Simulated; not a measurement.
**The self-interstitial Si_i (4-fold void) in SiC (P6_3mc) at charge 0**

One charge state (0) of a self-interstitial in SiC (P6_3mc), run in a cell of 108 host atoms with 1 Si put in.

Calculated with an electronic-structure code; plane-wave PAW DFT, r2SCAN and PBEsol; relaxation and single points of a defect supercell.

This is a report of a sequence of runs, with most program output left out.

### Step 1. The starting structure

The cell holds 109 atoms: 55 Si and 54 C. Its edges and angles: a = 9.236 Å, b = 9.236 Å, c = 15.108 Å, α = 90.0°, β = 90.0°, γ = 120.0°. It derives from SiC (space group P6_3mc). Nearest the centre at fractional (0.667, 0.667, 0.125): Si109 at 0.00 Å, Si100 at 1.89 Å, Si88 at 1.89 Å, Si52 at 1.89 Å, Si102 at 1.89 Å, C108 at 2.18 Å, C96 at 2.18 Å, C60 at 2.18 Å.

Known beforehand: the electronic dielectric constant, (7.09, 7.09, 7.35), and the static one, (10.43, 10.43, 10.95), computed on the host (DFPT, PBEsol, on the r2SCAN cell), and a cell off the functional's own equilibrium shifts the ionic part.

The cell's shortest repeat is 9.2 Å.

### Step 2. Relaxing the atoms, r2SCAN

Each atom starts 0.05 Å or so off its site in a random direction: a symmetric start keeps its symmetry, and would miss off-centre moves and Jahn–Teller distortions. Forces are taken at one point at (¼, ¼, ¼).

Input file q0.relax/input.yaml:

```yaml
crystal:
  lattice:
    - [3.07866498, 0.0, 0.0]
    - [-1.53933249, 2.66620208, 0.0]
    - [0.0, 0.0, 15.1078644]
  atoms:
    - { symbol: Si, position: [0.33333333, 0.66666667, 0.8329854] }
    - { symbol: Si, position: [0.66666667, 0.33333333, 0.3329854] }
    - { symbol: Si, position: [0.66666667, 0.33333333, 0.66650102] }
    - { symbol: Si, position: [0.33333333, 0.66666667, 0.16650102] }
    - { symbol: Si, position: [0.0, 0.0, 0.49972248] }
    - { symbol: Si, position: [0.0, 0.0, 0.99972248] }
    - { symbol: C, position: [0.0, 0.0, 0.87436694] }
    - { symbol: C, position: [0.0, 0.0, 0.37436694] }
    - { symbol: C, position: [0.33333333, 0.66666667, 0.70799668] }
    - { symbol: C, position: [0.66666667, 0.33333333, 0.20799668] }
    - { symbol: C, position: [0.66666667, 0.33333333, 0.54152848] }
    - { symbol: C, position: [0.33333333, 0.66666667, 0.04152848] }
  supercell: [3, 3, 1]
  defects:
    - { interstitial: { symbol: Si, position: [0.666667, 0.666667, 0.124613] } }
basis:
  ecutwfc: 500
  xc_grid: 2
hamiltonian:
  xc: r2scan
  pseudopotentials: { kind: paw, paw: { folder: soft_1 } }
kpoints:
  mp_grid: { grid: [1, 1, 1], shift: [0.25, 0.25, 0.25] }
scf:
  occupations: { method: fixed }
  max_iter: 60
output:
  forces: true
  charged_corrections:
    epsilon: [7.09, 7.09, 7.35]
    static_epsilon: [10.43, 10.43, 10.95]
relax:
  f_tol: 0.02
  max_steps: 80
  random_displacement: { amplitude: 0.05, seed: 2393 }
checkpoint:
  write: "../q0.relax.run"
  compress: false
  write_wavefunctions: true
  write_every: 100000
```

Run with:

```sh
dft run input.yaml --threads 4 --pin off --max-ram 15073MiB --backend cpu --events-out ev --progress --plain --runs-dir out
```

Wall time 5.2 min (4 threads of Arm Neoverse V2, shared host); peak memory 3 GiB.

The steps of the relaxation:

```csv
step,energy less that of the first step (eV),largest force component (eV/Å)
1,0.0000,13.4376
2,-8.2504,4.6862
3,-10.2561,1.0420
4,-10.7068,1.0979
5,-10.9715,1.4871
6,-11.2428,1.8323
7,-11.7962,1.4526
8,-11.9858,1.4463
9,-12.4601,1.3106
10,-12.7203,0.5734
11,-12.7508,0.0966
12,-12.7515,0.0538
13,-12.7533,0.0186
```

The atoms that moved most (Å, from the sites as typed, ahead of the random displacement, the mean shift of all atoms taken out):

| atom | dx | dy | dz | length |
| --- | --- | --- | --- | --- |
| Si52 | -1.028 | 0.338 | -0.245 | 1.109 |
| Si109 | -0.475 | -0.532 | 0.388 | 0.812 |
| C58 | 0.200 | -0.086 | 0.074 | 0.230 |
| C22 | -0.179 | -0.096 | 0.075 | 0.217 |
| Si88 | 0.178 | 0.002 | 0.002 | 0.178 |
| Si16 | -0.146 | -0.001 | -0.002 | 0.146 |
| Si102 | 0.078 | 0.053 | 0.008 | 0.095 |
| Si100 | 0.073 | -0.020 | -0.053 | 0.093 |

The largest force component ends at 0.0186 eV/Å, within the tolerance of 0.02 eV/Å. The energy fell by 12.75 eV, counted from the randomly displaced start.

Neighbours of Si109 at the end:

```
 atom  distance (Å)
  C58         1.767
  C70         1.975
  C60         2.000
 Si52         2.092
 Si88         2.235
Si100         2.362
Si102         2.405
 C106         2.697
  C96         2.699
```

Among the bonds that opened: Si52–C58 1.88 to 3.20 Å.

Among the atoms that came to bonding distance: Si52–Si16 2.24 Å (from 3.08); Si64–Si52 2.38 Å (from 3.08); Si52–Si66 2.41 Å (from 3.08).

### Step 3. Single point on the relaxed structure

Defect states can disperse in a cell of this size, so the energy is taken again at a 2×2×2 shifted mesh, on the relaxed structure. This run also reports how far each state near the gap is spread.

The sampling is now a 2×2×2 shifted mesh.

Input file q0.point/input.yaml:

```yaml
crystal:
  checkpoint: "../q0.relax.run"
  host: checkpoint
basis:
  ecutwfc: 500
  xc_grid: 2
hamiltonian:
  xc: r2scan
  pseudopotentials: { kind: paw, paw: { folder: soft_1 } }
kpoints:
  mp_grid: { grid: [2, 2, 2], shift: [0.5, 0.5, 0.5] }
scf:
  occupations: { method: fermi_dirac, width: 0.01 }
  max_iter: 60
output:
  forces: true
  eigenvalues: true
  charged_corrections:
    epsilon: [7.09, 7.09, 7.35]
    static_epsilon: [10.43, 10.43, 10.95]
    defect_position: [0.666667, 0.666667, 0.124613]
  eigenstates: { localisation: true }
  populations: true
  band_densities: [{ bands: [v1, v1] }, { bands: [c1, c1] }]
  write_density: true
  write_potential: true
  volumetric_format: npy
  elf: true
checkpoint:
  read: "../q0.relax.run"
  write: "../q0.point.run"
  compress: false
  write_wavefunctions: false
  write_every: 100000
```

Wall time 3.1 min (4 threads); peak memory 8.1 GiB; 12 min of CPU time.

Under r2SCAN at a 2×2×2 shifted mesh the largest force component on this structure is 0.20 eV/Å, so it isn't at rest in these settings.

States next to the filling edge at the first k-point, on the run's own zero (eigenstates.tsv). The participation number counts the atoms that a state is spread over, of 109; bands count from 0.

| spin | band | energy (eV) | occupation | participation | largest share on | share |
| --- | --- | --- | --- | --- | --- | --- |
| both | 212 | 9.019 | 2.00 | 76.2 | C19 | 0.03 |
| both | 213 | 9.067 | 2.00 | 75.3 | C81 | 0.02 |
| both | 214 | 9.190 | 2.00 | 66.8 | C94 | 0.04 |
| both | 215 | 9.260 | 2.00 | 74.9 | C94 | 0.03 |
| both | 216 | 10.632 | 2.00 | 20.6 | Si52 | 0.13 |
| both | 217 | 11.127 | 2.00 | 19.9 | Si109 | 0.13 |
| both | 218 | 12.445 | 0.00 | 87.3 | Si99 | 0.02 |
| both | 219 | 12.511 | 0.00 | 68.7 | Si63 | 0.03 |
| both | 220 | 12.790 | 0.00 | 84.9 | Si88 | 0.03 |
| both | 221 | 12.881 | 0.00 | 94.5 | Si16 | 0.02 |
| both | 222 | 13.152 | 0.00 | 75.4 | Si52 | 0.05 |

Under r2SCAN at the first k-point of a 2×2×2 shifted mesh, the highest filled state is spread over 20 of 109 atoms, and the lowest empty one, 1.32 eV above it, is spread over 87 of 109 atoms.

Löwdin populations of the atoms near the centre, and their excess over far atoms of the same element, which can also hold differences between inequivalent host sites (the log counts sites from 0):

```csv
atom,distance from the centre (Å),electrons,excess
Si109,0.81,3.316,0.375
Si100,1.85,2.968,0.027
Si102,1.89,2.964,0.023
Si88,2.04,2.956,0.016
C70,2.17,4.888,-0.090
C60,2.17,4.891,-0.087
C96,2.25,4.963,-0.015
C106,2.26,4.962,-0.016
```

Smooth density of the highest filled band in the ac plane at fractional y = 0.667, through the centre, with atoms of Si and C within 0.45 Å of it.

Ten steps, logarithmic in the rise over the least value, from '0' (0.00 Å⁻³) to '9' (0.15 Å⁻³), each cell a mean:
```
02210121112332332111211221
00100013442000013442100110
10000013564100024552000001
01111112331000001331111111
00001112221000001222111000
00000000000000000000000000
00000000000000000000000000
00000000000000000000000000
00000000000000000000000000
00000000000000000000000000
00000000000000000000000000
00000000000000000000000000
00000000000000000000000000
00000001100000000111000000
11100001111100011110000011
11000002332100012321000001
00000000000000000000000000
00001110001100011000110000
00023311232111112320233100
12234236776444346775233321
22331268998644579997402222
22221147998631478986311212
11013324665322136652232001
11212343222344332223431121
```
Columns run along a (9.2 Å), rows up along c (15.1 Å). Atoms in or near the plane, at fractional coordinates: Si at (0.00, 0.50), Si at (0.00, 0.00), C at (0.00, 0.87), C at (0.00, 0.38), Si at (0.33, 0.50), Si at (0.33, 0.00), C at (0.34, 0.87), C at (0.33, 0.37), Si at (0.67, 0.50), Si at (0.68, 0.00), C at (0.67, 0.87), C at (0.67, 0.37).

Smooth density of the lowest empty band in the ac plane at fractional y = 0.667, through the centre, with atoms of Si and C within 0.45 Å of it.

Values in units of 1e-2 Å⁻³, 13 rows by 16 columns, each cell a mean:
```
0.1 0.1 0.1 0.1 0.1 0.1 0.1 0.1 0.1 0.1 0.1 0.1 0.1 0.1 0.1 0.1
0.5 0.2 0.1 0.1 0.1 0.3 0.2 0.1 0.1 0.1 0.2 0.2 0.1 0.1 0.1 0.3
0.2 0.1 0.4 0.4 0.2 0.1 0.1 0.2 0.3 0.2 0.1 0.1 0.3 0.6 0.3 0.2
0.1 0.1 0.3 0.3 0.2 0.2 0.1 0.1 0.2 0.2 0.1 0.1 0.2 0.3 0.3 0.2
1.0 0.7 0.2 0.3 0.8 1.1 1.0 0.5 0.2 0.5 0.6 0.7 0.5 0.2 0.6 1.0
0.8 0.4 0.1 0.1 0.5 0.9 0.7 0.2 0.1 0.3 0.5 0.5 0.2 0.1 0.2 0.7
0.2 0.3 0.3 0.3 0.2 0.1 0.3 0.4 0.4 0.3 0.1 0.2 0.2 0.2 0.2 0.1
0.3 0.1 0.1 0.1 0.2 0.4 0.2 0.1 0.1 0.1 0.2 0.2 0.1 0.1 0.1 0.2
0.2 0.1 0.1 0.1 0.1 0.1 0.1 0.1 0.1 0.1 0.1 0.1 0.1 0.1 0.1 0.1
0.0 0.0 0.1 0.1 0.0 0.0 0.1 0.1 0.2 0.1 0.0 0.0 0.0 0.0 0.0 0.0
0.1 0.1 0.1 0.0 0.1 0.1 0.1 0.1 0.1 0.1 0.0 0.0 0.0 0.0 0.0 0.1
0.2 0.1 0.1 0.0 0.1 0.2 0.1 0.1 0.2 0.1 0.1 0.1 0.0 0.0 0.1 0.2
0.0 0.0 0.0 0.0 0.0 0.0 0.0 0.1 0.1 0.1 0.0 0.0 0.0 0.0 0.0 0.0
```
Columns run along a (9.2 Å), rows up along c (15.1 Å). Atoms in or near the plane, at fractional coordinates: Si at (0.00, 0.50), Si at (0.00, 0.00), C at (0.00, 0.87), C at (0.00, 0.38), Si at (0.33, 0.50), Si at (0.33, 0.00), C at (0.34, 0.87), C at (0.33, 0.37), Si at (0.67, 0.50), Si at (0.68, 0.00), C at (0.67, 0.87), C at (0.67, 0.37).

Valence density in the ac plane at fractional y = 0.667, through the centre, with atoms of Si and C within 0.45 Å of it. It is the smooth field of the valence electrons, not physical close to the nuclei.

Ten even steps from '_' (0.1 e/Å³) to '@' (1.6 e/Å³), each cell a mean:
```
........__..............______............____......
++==..______..--++++--..______..--++++::..______::==
@@%%==..__..--##@@@@##--..__..--%%@@@@++::....::++@@
%%##==::....--**%%%%**--....::==##%%%%++--....::++%%
::..................................................
______......____________......____________....______
____..::----..________..----::..________::----::____
____..--==--::________::--==--..______..::====::..__
______......____________......__________........____
________....____________....______________....______
......::::::::........::::::::..........::::::::....
__..::::::::::..____..::::::::::..__..::::::::::::..
........____............____..............____......
**==..______..--++++--..______..==++==::______..::++
@@%%==..__..--##@@@@**::..__..==%%@@@@++::....::++@@
%%##==::....--**%%%%**--....::==##%%%%++::....::++%%
....................................................
______......____________....______________....______
____..::--::..________..::::::..________..----::..__
____::--==--........::----==--::........::--==--..__
______........::::::::::::::::..::--::..........____
______....____..::::::..........::::::..____..______
......::::::........::::::::::::::......::::::::....
__..::::::::::..____::::::::::::..____::::::::::::..
```
Columns run along a (9.2 Å), rows up along c (15.1 Å). Atoms in or near the plane, at fractional coordinates: Si at (0.00, 0.50), Si at (0.00, 0.00), C at (0.00, 0.87), C at (0.00, 0.38), Si at (0.33, 0.50), Si at (0.33, 0.00), C at (0.34, 0.87), C at (0.33, 0.37), Si at (0.67, 0.50), Si at (0.68, 0.00), C at (0.67, 0.87), C at (0.67, 0.37).

### Step 4. Single point on the relaxed structure, PBEsol

PBEsol on the same structure is run to see how far the result rests on the functional, though not on the errors that semilocal functionals share. This run also reports how far each state near the gap is spread.

q0.pbesol/input.yaml, as its differences from q0.point/input.yaml of step 3:

```diff
@@ -4,7 +4,7 @@
 basis:
-  ecutwfc: 500
+  ecutwfc: 420
   xc_grid: 2
 hamiltonian:
-  xc: r2scan
-  pseudopotentials: { kind: paw, paw: { folder: soft_1 } }
+  xc: pbesol
+  pseudopotentials: { kind: paw, paw: { folder: soft_1 }, xc_functional: pbe }
 kpoints:
@@ -27,6 +27,4 @@
   volumetric_format: npy
-  elf: true
 checkpoint:
-  read: "../q0.relax.run"
-  write: "../q0.point.run"
+  write: "../q0.pbesol.run"
   compress: false
```

The job ended after 2.3 min (4 threads; peak memory 6.2 GiB; 8.7 min of CPU time).

Under PBEsol at a 2×2×2 shifted mesh the largest force component on this structure is 0.27 eV/Å, so it isn't at rest in these settings.

Under PBEsol at the first k-point of a 2×2×2 shifted mesh, the highest filled state is spread over 21 of 109 atoms, and the lowest empty one, 1.05 eV above it, is spread over 85 of 109 atoms.

Smooth density of the highest filled band in the ac plane at fractional y = 0.667, through the centre, with atoms of Si and C within 0.45 Å of it.

Ten steps, logarithmic in the rise over the least value, from '_' (0.00 Å⁻³) to '@' (0.15 Å⁻³), each cell a mean:
```
__::::......::......::----------::......::....::::..
__....______..--====::________..--====::..____......
....________..--****==..______::==**++::..________..
__............::----..__________..----..............
______........::::::..__________..::::::........____
____________________________________________________
____________________________________________________
____________________________________________________
____________________________________________________
____________________________________________________
____________________________________________________
____________________________________________________
____________________________________________________
______________....________________......____________
......________..::......____............________....
....__________::----::..______..----::..__________..
____________________________________________________
________......______....______....______....________
______::----::..----::..........::--::..::----..____
::::::--==::--**####**==========**####++..----::::::
::::----..::**%%@@@@%%**====++##@@@@@@##==__::::::::
::::::::....==##@@@@%%**--..==##%%@@%%**--........::
::..__..----::==****++--::::::--****++::::--::__....
....::..::====--::::::--====----::::::--==--....::..
```
Columns run along a (9.2 Å), rows up along c (15.1 Å). Atoms in or near the plane, at fractional coordinates: Si at (0.00, 0.50), Si at (0.00, 0.00), C at (0.00, 0.87), C at (0.00, 0.38), Si at (0.33, 0.50), Si at (0.33, 0.00), C at (0.34, 0.87), C at (0.33, 0.37), Si at (0.67, 0.50), Si at (0.68, 0.00), C at (0.67, 0.87), C at (0.67, 0.37).

### Step 5. Outcome

```
charge                                                                 : 0
total moment                                                           : none, the run has no spin polarisation
energy gained in the first finished relaxation of this state as set up : 12.75 eV, from the start as set up
largest displacement from the places given at the start (r2SCAN)       : 1.11 Å
neighbours of Si109 (r2SCAN)                                           : C 1.77, C 1.97, C 2.00, Si 2.09, Si 2.24, Si 2.36, Si 2.40 Å
highest filled state at the first k-point (r2SCAN, 2×2×2 shifted mesh) : spread over 20 of 109 atoms
lowest empty state at the first k-point (r2SCAN, 2×2×2 shifted mesh)   : 1.32 eV above it, spread over 87 of 109 atoms
highest filled state at the first k-point (PBEsol, 2×2×2 shifted mesh) : spread over 21 of 109 atoms
lowest empty state at the first k-point (PBEsol, 2×2×2 shifted mesh)   : 1.05 eV above it, spread over 85 of 109 atoms
```

In words: At charge 0 the cell relaxes by 12.75 eV from its start (a figure that depends in part on that start) in its first finished relaxation; after the last one (r2SCAN) atoms stand up to 1.11 Å from the places given at the start; at the first k-point (r2SCAN, 2×2×2 shifted mesh) the highest filled state is spread over 20 of 109 atoms and the lowest empty one lies 1.32 eV above it. place-levels (r2SCAN) holds charge 0 at 0 μB, and puts (+1/0) at 1.36 eV (no change of the lowest state) above the valence top, with a gap of 2.37 eV. The energy fell by 12.753 eV from the randomly displaced start; against the sites as typed, Si52 ends farthest off, by 1.11 Å, once the mean shift is taken out. Si109 ends 0.81 Å from where it was put, so the defect's name tells the start alone. Under r2SCAN at a 2×2×2 shifted mesh the largest force component on this structure is 0.20 eV/Å, so it isn't at rest in these settings. What this leaves open (r2SCAN results): r2SCAN makes the gap too small and tends to spread out bound carriers; force components of up to 0.20 eV/Å remain in a run at the final settings.

[Logs are printed without paths, hosts, clocks, repeated set-up lines and the standing remarks that a program may print on its own settings, such as how far it seeks lower states.]

[Hosts, paths, dates, database ids (printed as entryN), source tags and the programs' standing remarks are cut or masked in the printed files.]

[A defect's name tells the site on which it was built; relaxed atoms can leave that site.]

[For some hosts the program warned that the k-mesh of the response run may be too coarse for force constants and the static dielectric constant; such warnings are not shown here.]
